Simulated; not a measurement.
# BaLiF3 with a F vacancy: unfolded bands

Wanted: the spectral function A(k,E) of BaLiF3 with a F vacancy along the parent's path. Spin–orbit coupling is left out of the bands throughout.

Program: an electronic-structure code. Level of theory: DFT, LDA, plane-wave PAW, default files, scalar-relativistic. Results are calculated unless marked as measured.

### 1. The host crystal

Symmetry: Pm-3m, No. 221, cubic system. The conventional cell has a = 3.989 Å, b = 3.989 Å, c = 3.989 Å, α = 90.00°, β = 90.00°, γ = 90.00°. Nearest to Ba lie 12 F at 2.82 Å. Nearest to F lie 2 Li at 1.99 Å and 4 Ba at 2.82 Å. Nearest to Li lie 6 F at 1.99 Å. Farther neighbours and most contacts between anions are not listed.

### 2. The host crystal

The perfect host is the reference for the supercell.

input.yaml reads:

```yaml
crystal:
  lattice:
    - [3.98858164, 0.0, 0.0]
    - [0.0, 3.98858164, 0.0]
    - [0.0, 0.0, 3.98858164]
  atoms:
    - { symbol: Ba, position: [0.0, 0.0, 0.0] }
    - { symbol: F, position: [0.5, 0.0, 0.5] }
    - { symbol: F, position: [0.5, 0.5, 0.0] }
    - { symbol: F, position: [0.0, 0.5, 0.5] }
    - { symbol: Li, position: [0.5, 0.5, 0.5] }
kpoints:
  mp_grid: { grid: [8, 8, 8] }
  band_path:
    path:
      - [[0.0, 0.0, 0.0], [0.0, 0.5, 0.0], [0.5, 0.5, 0.0], [0.0, 0.0, 0.0], [0.5, 0.5, 0.5], [0.0, 0.5, 0.0]]
      - [[0.5, 0.5, 0.5], [0.5, 0.5, 0.0]]
    npoints: 11
scf:
  occupations: { method: fermi_dirac, width: 0.02 }
  n_extra_bands: 12
hamiltonian:
  xc: lda
  pseudopotentials: { kind: paw }
output:
  forces: true
  stress: true
  dos:
    projected: true
    de: 0.05
    e_range: [-30, 12]
    nscf_kmesh: { grid: [10, 10, 10] }
  fatbands: true
```

On the command line:

```sh
> dft run input.yaml --threads 4 --pin off --max-ram 10240MiB --backend cpu --events-out ev --progress --plain --runs-dir out
```

Numbers of over 12 decimals in the logs are rounded to 6 here.

The log of the run:

```text
scf.n_extra_bands = 12 over 17 filled bands (N_el = 34.0): the run solves 29 bands
Engine: dft, aarch64-unknown-linux-gnu
Pseudopotentials: kind: paw
Pseudopotential: Ba, paw, valence charge 10, recommended cutoff 420 eV (normal), Ba.paw
Pseudopotential: F, paw, valence charge 7, recommended cutoff 420 eV (normal), F.paw
Pseudopotential: Li, paw, valence charge 3, recommended cutoff 420 eV (normal), Li.paw
Functional definition: SPW92
  exchange = slater_x
  correlation = pw_c
Crystal: 5 atoms, lattice volume = 63.453 Å³
Basis set: ecut = 420 eV, 1237 PW (Γ)
Bands: 29, of which v1, the nominal top of the filled ones, is band 17 counted from 1 (16 counted from 0)
Symmetry: 48 space group operations
Space group: Pm-3m (ITA 221), of the structure as read, at distance tolerance 4.0e-5 Å
k-points: 35 of 512
Non-local potential: Ba, projectors of the file, l = 0: 3, l = 1: 2, l = 2: 2, l = 3: 2
Non-local potential: F, projectors of the file, l = 0: 2, l = 1: 2, l = 2: 1
Non-local potential: Li, projectors of the file, l = 0: 3, l = 1: 2, l = 2: 1
PAW form: soft (Blöchl's): semilocal exchange-correlation on the pseudo side does not see the compensation charge
PAW frozen core: Ba, regenerated for the run's functional, and the local potential with it (the file was generated under x = pbe(κ = 0.804, μ = 0.219515), c = pbe(β = 0.066725))
PAW frozen core: F, regenerated for the run's functional, and the local potential with it (the file was generated under x = pbe(κ = 0.804, μ = 0.219515), c = pbe(β = 0.066725))
PAW one-centre angular grid: Ba, 194 points (default); XC on 64 Gauss nodes
PAW one-centre angular grid: F, 110 points (default); XC on 64 Gauss nodes
PAW one-centre angular grid: Li, 110 points (default); XC on 64 Gauss nodes
Initial density: superposition of atomic densities (neutral atoms: chi_scale 0, normalization atom), corrected by the library's trained network
Initial wavefunctions: pseudopotential atomic-orbital guess
Functional: x = slater, c = lda
SCF iter   1: F=—  HF=-8372.138941 eV  |F-HF|=—  |Δ(HF+E_count)|=         —  Δρ=1.94e-2  dr2=1.69e-1  ethr=1.77e-3  ⟨swp⟩=7.6  Hψ=5973  notcnv=0  defer=24
preconditioner: auto → Resta (q_TF=auto, 2.459 Å⁻¹)  ε∞=3.1  [insulator: Δε(μ)=6.240 eV  Ē_g=18.128 eV  σ=0.020 eV  W_gap=1.00  n_scr=18 (ndim 8)  ℏωp=26.4 eV  f_vac=0.000  D(μ)=0.00/eV (n_scr^D=0)  ε∞_Penn≈3.1]
SCF iter   2: F=—  HF=-8372.085884 eV  |F-HF|=—  |Δ(HF+E_count)|=   5.31e-2  Δρ=5.21e-3  dr2=4.76e-3  ethr=4.98e-4  ⟨swp⟩=2.1  Hψ=1837  notcnv=0  defer=234
SCF iter   3: F=—  HF=-8372.083939 eV  |F-HF|=—  |Δ(HF+E_count)|=   1.95e-3  Δρ=2.01e-3  dr2=1.33e-3  ethr=1.40e-5  ⟨swp⟩=2.0  Hψ=1555  notcnv=0  defer=235
SCF iter   4: F=—  HF=-8372.083506 eV  |F-HF|=—  |Δ(HF+E_count)|=   4.33e-4  Δρ=6.46e-4  dr2=1.34e-4  ethr=3.92e-6  ⟨swp⟩=2.0  Hψ=815  notcnv=0  defer=235
SCF iter   5: F=—  HF=-8372.083464 eV  |F-HF|=—  |Δ(HF+E_count)|=   4.24e-5  Δρ=9.59e-5  dr2=3.46e-6  ethr=3.96e-7  ⟨swp⟩=2.0  Hψ=815  notcnv=0  defer=235
SCF iter   6: F=—  HF=-8372.083464 eV  |F-HF|=—  |Δ(HF+E_count)|=   2.47e-7  Δρ=6.84e-6  dr2=1.93e-8  ethr=2.94e-10  ⟨swp⟩=7.8  Hψ=5723  notcnv=0
SCF iter   7: F=-8372.083464 eV  HF=-8372.083464 eV  |F-HF|=1.22e-10  |Δ(HF+E_count)|=   2.18e-9  Δρ=6.40e-7  dr2=2.44e-10  ethr=5.66e-11  ⟨swp⟩=2.1  Hψ=2881  notcnv=0
SCF 1 converged in 7 iterations: F = -8372.083464 eV  dr2 = 2.44e-10
  greatest PAW one-centre occupation: 1.000 electrons in one spin orbital (limit 2), on the Li atom at site 4 (counted from 0), in its partial waves of l = 0
NSCF: frozen V_eff on 68 k-points
NSCF: frozen V_eff on 56 k-points
SCF converged after 7 iterations
Free energy (F): -8372.083464 eV
Harris-Foulkes:  -8372.083464 eV  (|F-HF|=1.22e-10)
Internal energy: -8372.083464 eV  (E = F + TS)
E sigma→0 (E₀):  -8372.083464 eV
Fermi energy:    7.802893 eV
--- Per-component energies (eV) ---
  E_band       = -156.872813
  E_kinetic    = 808.545561
  E_local      = -1911.405774  (includes V_loc(G=0)·N_el)
  E_nonlocal   = 253.969762
  E_hartree    = 699.680032
  E_xc         = -414.450938
  E_vxc        = -456.439715  (∫ρ·V_xc dr)
  E_paw        = -5638.457765  (= ΣΔE_a)
  E_vpaw       = -250.909260  (= ΣTr[D̂ρ^β])
  E_aug_tail   = 0.006136  (compensation charges beyond the density's cutoff)
  E_ewald      = -2170.592747
  E_core_change = 0.622271  (= ΣΔE_core)
  E_smearing   = -0.000000  (= −TS)
  E_closure    = 0.000000  (closes the sum)
  Σ components = -8372.083464   (vs F -8372.083464, Δ=0.00e0)
--- Forces (eV/Å), atoms counted from 1 ---
  atom   1  Ba     0.00000000    -0.00000000     0.00000000
  atom   2  F      0.00000000    -0.00000000     0.00000000
  atom   3  F      0.00000000    -0.00000000     0.00000000
  atom   4  F      0.00000000     0.00000000    -0.00000000
  atom   5  Li     0.00000000     0.00000000     0.00000000
  max |Σ_I F_I| component: 4.56e-29 eV/Å
--- Stress (GPa, compression-positive) ---
       -5.978534       0.000000       0.000000
        0.000000      -5.978534       0.000000
        0.000000       0.000000      -5.978534
  P = ⅓ Tr σ = -5.9785 GPa (-59.785 kbar)
--- Band table (eV; the first three rows and the last of 35) ---
  k-point 0: bands = [... 13 lower, 3.6332, 4.4966, 4.4966, 4.4966, 11.0652, 11.0652, 12.4165, 14.3839, ... 8 higher]
  k-point 1: bands = [... 13 lower, 3.5980, 4.3489, 4.4482, 4.4482, 11.2630, 11.3481, 12.7500, 14.4385, ... 8 higher]
  k-point 2: bands = [... 13 lower, 3.5677, 4.0014, 4.3153, 4.3153, 11.7567, 12.0146, 13.7372, 14.5824, ... 8 higher]
  k-point 34: bands = [... 13 lower, 4.2941, 4.3377, 4.3377, 4.3377, 12.4828, 12.4828, 12.4828, 16.4882, ... 8 higher]
```

Wall time 6.1 s (4 threads of Arm Neoverse N1, shared host); peak memory 0.37 GiB.

The column dr2 measures how far the density is from self-consistency, as an energy; F and HF (Harris–Foulkes) agree once it is small.

This step gave:

* free energy: -8372.0835 eV
* Fermi energy: 7.803 eV
* symmetry operations: 48
* pressure: -5.979 GPa
* gap on the k-mesh: 6.569 eV
* zero of energy: valence-band maximum
* share of occupied states in no projected shell: 0.0093 of the occupied states in the window
* gap on the path: 6.569 eV
* least direct gap on the path: 6.569 eV
* valence top on path: 0 eV

Electronic bands along the path, in eV, zero at the valence-band maximum; v1 is the highest filled band, c1 the lowest empty one:

| point | v4 | v3 | v2 | v1 |
| --- | --- | --- | --- | --- |
| Γ | -0.86 | 0.00 | 0.00 | 0.00 |
| 0.45 of the way | -0.93 | -0.42 | -0.15 | -0.15 |
| X | -0.79 | -0.79 | -0.47 | -0.47 |
| 0.45 of the way | -0.94 | -0.71 | -0.43 | -0.33 |
| M | -0.61 | -0.61 | -0.21 | -0.19 |
| 0.45 of the way | -0.85 | -0.68 | -0.48 | -0.05 |
| Γ | -0.86 | 0.00 | 0.00 | 0.00 |
| 0.45 of the way | -1.20 | -0.57 | -0.13 | -0.13 |
| R | -0.20 | -0.16 | -0.16 | -0.16 |
| 0.45 of the way | -0.46 | -0.41 | -0.36 | -0.31 |
| X | -0.79 | -0.79 | -0.47 | -0.47 |
| jump to R | -0.20 | -0.16 | -0.16 | -0.16 |
| 0.45 of the way | -0.42 | -0.42 | -0.21 | -0.17 |
| M | -0.61 | -0.61 | -0.21 | -0.19 |

Of the projections kept (Ba s, Ba p, F p, not projected), the largest for each band there; the rest of the weight can lie on other orbitals:

| point | v4 | v3 | v2 | v1 |
| --- | --- | --- | --- | --- |
| Γ | F p 0.99 | F p 0.97 | F p 0.97 | F p 0.97 |
| X | F p 0.96 | F p 0.96 | F p 0.99 | F p 0.99 |
| M | F p 0.94 | F p 0.94 | F p 1.00 | F p 0.99 |
| Γ | F p 0.99 | F p 0.97 | F p 0.97 | F p 0.97 |
| R | F p 1.00 | F p 0.99 | F p 0.99 | F p 0.99 |
| X | F p 0.96 | F p 0.96 | F p 0.99 | F p 0.99 |

The spectra weight each projected shell by its atomic cross section (Dirac–Hartree–Slater) and angular factor, for linear light with the analyser at 54.7° from the polarisation. Broadening, on top of any smearing of the DOS itself: a Gaussian of 0.1 eV and a Lorentzian of 0.05 eV plus 0.03 times the binding energy (full widths), Fermi edge at 300 K. Curves are cut 10 eV under the photon energy, above any shell that the free atom's threshold puts out of reach, or at the lower edge of the window: 7.2 eV at 21.2 eV, 24.9 eV at 150 eV, 24.9 eV at 900 eV, 24.9 eV at 1486.7 eV and 24.9 eV at 8047.8 eV. Dipole terms alone, which is rough above 3 keV; no background, satellites or final-state effects.

How the area divides among the shells (%):

| shell | 21.2 eV | 150 eV | 900 eV | 1486.7 eV | 8047.8 eV |
| --- | --- | --- | --- | --- | --- |
| Ba 5s | 0.0 | 2.0 | 9.3 | 12.4 | 27.8 |
| Ba 5p | 0.0 | 4.2 | 27.9 | 37.4 | 52.0 |
| F 2s | 0.0 | 24.5 | 43.2 | 38.9 | 18.5 |
| F 2p | 98.7 | 69.2 | 19.1 | 10.6 | 1.0 |

Cross sections used, in Mb an electron:

| shell | 21.2 eV | 150 eV | 900 eV | 1486.7 eV | 8047.8 eV |
| --- | --- | --- | --- | --- | --- |
| Ba 5s | - | 0.044 | 0.0034 | 0.0014 | 5.8e-5 |
| Ba 5p | - | 0.029 | 0.0032 | 0.0014 | 3.4e-5 |
| F 2s | - | 0.17 | 0.0049 | 0.0014 | 1.2e-5 |
| F 2p | 2.0 | 0.16 | 7.1e-4 | 1.3e-4 | 2.1e-7 |

At this lattice the functional leaves a pressure of -6.0 GPa, which narrows the bands against the functional's own equilibrium.

(Continued in part 2 of 4.)

[Logs are printed without paths, hosts, clocks, repeated set-up lines and the standing remarks that a program may print on its own settings, such as how far it seeks lower states.]

[Hosts, paths, dates, database ids (printed as entryN), source tags and the programs' standing remarks are cut or masked in the printed files.]

[Maps of the electrostatic potential energy from the program leave out the sawtooth potential of an applied field or a dipole correction, so their vacuum need not be flat; work functions include it.]
